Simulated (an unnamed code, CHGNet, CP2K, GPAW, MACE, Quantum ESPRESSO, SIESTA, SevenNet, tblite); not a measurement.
**CuH2SeO5 (P-1) (72 atoms): other programs against plane waves**

Aim: forces, pressure of CuH2SeO5 (P-1) (72 atoms) at one geometry, from other programs and methods, against plane-wave PBE.

Results are calculated, not measured.

In doubt: a PseudoDojo file used here is known to give poor structures and forces (SIESTA), which bears on pressures, cells, forces and phonons.

### Step 1. The structure

The cell holds 72 atoms (8 Cu, 16 H, 8 Se and 40 O), with edges of 10.25, 11.04 and 7.46 Å. Recipe: CuH2SeO5, space group P-1, structure from the Crystallography Open Database, 2 x 2 x 1 conventional cells; every coordinate displaced by a Gaussian of 0.02 Å; bonds to H set to neutron lengths (C-H 1.089, N-H 1.015, O-H 0.983, B-H 1.19 Å) where the listed ones are shorter. Then every atom was moved at random, 0.05 Å r.m.s. a Cartesian component (hydrogen 0.6 of that). The density is 3.88 g/cm³.

### Step 2. The reference input

Quantum ESPRESSO 7.5: Kohn-Sham DFT, PBE, SSSP efficiency 1.3.0 pseudopotentials, plane waves. Its input, pw.in:

```
&control
  calculation = 'scf'
  pseudo_dir = './pseudo'
  outdir = './tmp'
  disk_io = 'none'
  tprnfor = .true.
  tstress = .true.
/
&system
  ibrav = 0
  nat = 72
  ntyp = 4
  ecutwfc = 60
  ecutrho = 480
  nosym = .true.
  occupations = 'smearing'
  smearing = 'fd'
  degauss = 0.003675
/
&electrons
  conv_thr = 3.6e-07
  electron_maxstep = 100
  mixing_beta = 0.2
  mixing_mode = 'local-TF'
  diagonalization = 'david'
/
ATOMIC_SPECIES
Cu 63.546 Cu.upf
H 1.008 H.upf
Se 78.971 Se.upf
O 15.999 O.upf
CELL_PARAMETERS angstrom
10.25060 0.00000 0.00000
-1.37915 10.95553 0.00000
-2.12233 -2.09052 6.84352
ATOMIC_POSITIONS crystal
Cu 0.99268 0.24817 0.99933
Cu 0.26290 0.00907 0.51847
H 0.26603 0.34929 0.18290
H 0.23046 0.16022 0.81121
[... 66 atom lines left out ...]
O 0.59291 0.90487 0.55791
O 0.89818 0.58950 0.46259
K_POINTS gamma
```

```console
$ OMP_NUM_THREADS=1 mpirun -np 4 pw.x -in pw.in > output.txt
```

Run time: 3.4 min. Hardware: 4 MPI ranks of Arm Neoverse V2, shared host; peak memory 2.2 GiB; 14 min of CPU time.

It converged with an r.m.s. force component of 2.1 eV/Å and a pressure of 8.5 GPa.

### Step 3. What was run beside it

- CHGNet: machine-learned potential, published weights.
- CP2K 2026.2: Gaussian basis with GTH pseudopotentials and a plane-wave density; labels give functional, basis (MOLOPT sets; SR short-range, UZH the newer set with its own potentials), grid cutoff/relative cutoff and solver (OT: orbital transformation; TRS4, TC2, SIGN: linear-scaling purification with its sparsity filter), or its built-in tight binding.
- GPAW 26.7.0: PAW with atomic orbitals (LCAO), plane waves or a real-space grid of spacing h.
- MACE: machine-learned potential, published weights.
- Quantum ESPRESSO 7.5: plane waves; labels (QE) give functional, pseudopotential set and cutoffs of waves/density.
- SIESTA 5.4.2: numerical atomic orbitals, whose automatically made sets are far from complete, with PseudoDojo norm-conserving potentials that we converted to its format (checked against plane waves on the same files for H, C, O, Si, Ge and Ca alone); labels give functional, basis size, energy shift and mesh cutoff.
- SevenNet: machine-learned potential, published weights.
- tblite 0.8.0: extended tight binding, driven from Python.

All use the same cell and atoms, and the electronic-structure runs the same k-mesh.

### Step 4. All runs compared

Differences are against the reference: forces as r.m.s. over components, share as that over the reference's r.m.s. force, slope as the fitted ratio of a run's forces to the reference's.

| run | Δ force, r.m.s. (meV/Å) | share (%) | slope | Δ pressure (GPa) | cores | CPU time | memory (GiB) |
| --- | --- | --- | --- | --- | --- | --- | --- |
| reference | - | - | - | - | 4 | 14 min | 2.2 |
| CHGNet 0.3.0 potential | 208 | 10.1 | 1.023 | 0.587 | 1 | - | - |
| CP2K PBE, DZVP-MOLOPT-SR, 1120/50 Ry, diagonalisation | 249 | 12.1 | 1.033 | 3.53 | 2 | - | - |
| CP2K PBE, DZVP-MOLOPT-SR, 560/50 Ry, diagonalisation (coarse) | 251 | 12.2 | 1.034 | 3.54 | 2 | - | - |
| CP2K PBE, DZVP-MOLOPT-SR, 800/50 Ry, diagonalisation | 249 | 12.1 | 1.033 | 3.53 | 4 | - | - |
| CP2K PBE, DZVP-UZH, 800/50 Ry, diagonalisation | 287 | 13.9 | 1.051 | 3.74 | 4 | - | - |
| CP2K PBE, SZV-MOLOPT-SR, 800/50 Ry, diagonalisation (coarse) | 2912 | 141 | 1.628 | 29.0 | 2 | - | - |
| GPAW PBE, LCAO dzp, h 0.18 Å | 446 | 21.6 | 1.119 | - | 1 | - | - |
| GPAW PBE, LCAO dzp, h 0.18 Å, other mixer settings | 447 | 21.7 | 1.119 | - | 2 | - | - |
| GPAW PBE, LCAO dzp, h 0.25 Å (coarse) | 722 | 35.0 | 1.109 | - | 1 | - | - |
| MACE MP-0b3 medium potential | 133 | 6.48 | 1.035 | 0.471 | 1 | - | - |
| QE PBE, sssp-1.3.0-efficiency, 35/280 Ry (coarse) | 44.6 | 2.17 | 1.006 | -12.2 | 2 | 6.4 min | 0.96 |
| SIESTA PBE, DZP, shift 0.01 Ry, mesh 500 Ry | 1095 | 53.1 | 1.172 | 8.71 | 2 | - | - |
| SIESTA PBE, DZP, shift 0.02 Ry, mesh 500 Ry | 969 | 47.0 | 1.165 | 1.11 | 2 | - | - |
| SIESTA PBE, SZP, shift 0.01 Ry, mesh 500 Ry (coarse) | 1841 | 89.4 | 1.363 | 12.9 | 2 | - | - |
| SevenNet l3i5 potential | 131 | 6.35 | 1.024 | 0.466 | 1 | - | - |
| tblite GFN1-xTB | 1260 | 61.2 | 0.635 | -10.2 | 1 | - | - |

Rows marked coarse were listed beforehand as settings not expected to be converged; some can still land near the reference.

Runs without a result: CP2K PBE+rVV10L, DZVP-MOLOPT-SR, 800/50 Ry, diagonalisation (stopped at the start).

CPU time is summed over cores on shared hosts, so it is rough.

### Step 5. Findings

Forces lie from 2.2 % (QE PBE, sssp-1.3.0-efficiency, 35/280 Ry, coarse) to 141 % (CP2K PBE, SZV-MOLOPT-SR, 800/50 Ry, diagonalisation, coarse) of the reference's r.m.s. force of 2.1 eV/Å away from it. The PBE runs in local orbitals, coarse settings apart, differ by 12 % (CP2K PBE, DZVP-MOLOPT-SR, 800/50 Ry, diagonalisation) to 53 % (SIESTA PBE, DZP, shift 0.01 Ry, mesh 500 Ry); basis, grid and potentials can all enter. Tight binding differs by 61 % (tblite GFN1-xTB); it is another model, with fitted parameters of its own, and the xTB methods hold dispersion. Machine-learned potentials differ by 6.3 % (SevenNet l3i5 potential) to 10 % (CHGNet 0.3.0 potential); they were trained on other programs' data.

Runs with settings chosen to be coarse differ by 2.2 % (QE PBE, sssp-1.3.0-efficiency, 35/280 Ry) to 141 % (CP2K PBE, SZV-MOLOPT-SR, 800/50 Ry, diagonalisation), their programs' other errors included. GPAW PBE, LCAO dzp, h 0.18 Å, other mixer settings stiffens the forces by a factor of 1.12 while following their directions (correlation 0.987); the slopes of the 3 GPAW runs lie between 1.11 and 1.12. From CP2K PBE, DZVP-MOLOPT-SR, 560/50 Ry, diagonalisation to the finer CP2K PBE, DZVP-MOLOPT-SR, 1120/50 Ry, diagonalisation the share goes from 12.2 to 12.1 %, so the grid isn't what parts these runs from the reference. From GPAW PBE, LCAO dzp, h 0.25 Å to the finer GPAW PBE, LCAO dzp, h 0.18 Å, other mixer settings the share falls from 35 to 22 %. Pressures at PBE, coarse settings apart, lie +1.11 to +8.71 GPa from the reference's. A pressure off by over 25 GPa (CP2K PBE, SZV-MOLOPT-SR, 800/50 Ry, diagonalisation) is no usable stress for this cell.

**Limits.** Periodic xTB results under one method name differ between programs and library versions. With short bonds to hydrogen, sets of potentials differ among themselves by several per cent in forces even at converged cutoffs, so the reference isn't exact here either. The potentials hold different valence shells: 392 electrons in the reference, 536 in SIESTA; this bears on differences. The reference's pressure holds the uncorrected Pulay stress of its 60 Ry basis, so small pressure differences may be the reference's own error. A potential file of the SIESTA runs is in doubt, which bears on their forces and pressure. Machine-learned potentials mimic data converged in k, so the reference's own k-point error enters their differences. The reference's stress is far from hydrostatic: its diagonal is 12.9, 4.5, 8.3 GPa, compression counted positive. The published positions, changed by the recipe (random displacements or longer bonds to H), lie far from the minimum at this level of theory. The runs have no spin polarisation, so moments on Cu can't form, and no Hubbard term. The electronic-structure runs sample only Γ, in a cell whose shortest periodic width is 7 Å, which is coarse for a cell with partly filled levels. The reference's pressure of 8.5 GPa reflects the volume that the recipe set, positions that aren't this level's minimum and the coarse k-sampling. Spin–orbit coupling is left out. Where levels are smeared, the DFT runs use Fermi–Dirac occupations at 580 K (0.05 eV), and energies are free energies. The atoms were displaced at random, and shares hang on the size of the forces that this gives. The reference's cutoffs and mesh weren't converged further here.

[Logs are printed without paths, hosts, clocks, repeated set-up lines and the standing remarks that a program may print on its own settings, such as how far it seeks lower states.]

[Hosts, paths, dates, database ids (printed as entryN), source tags and the programs' standing remarks are cut or masked in the printed files.]

[Cells were taken only where this reference lay near another plane-wave run.]
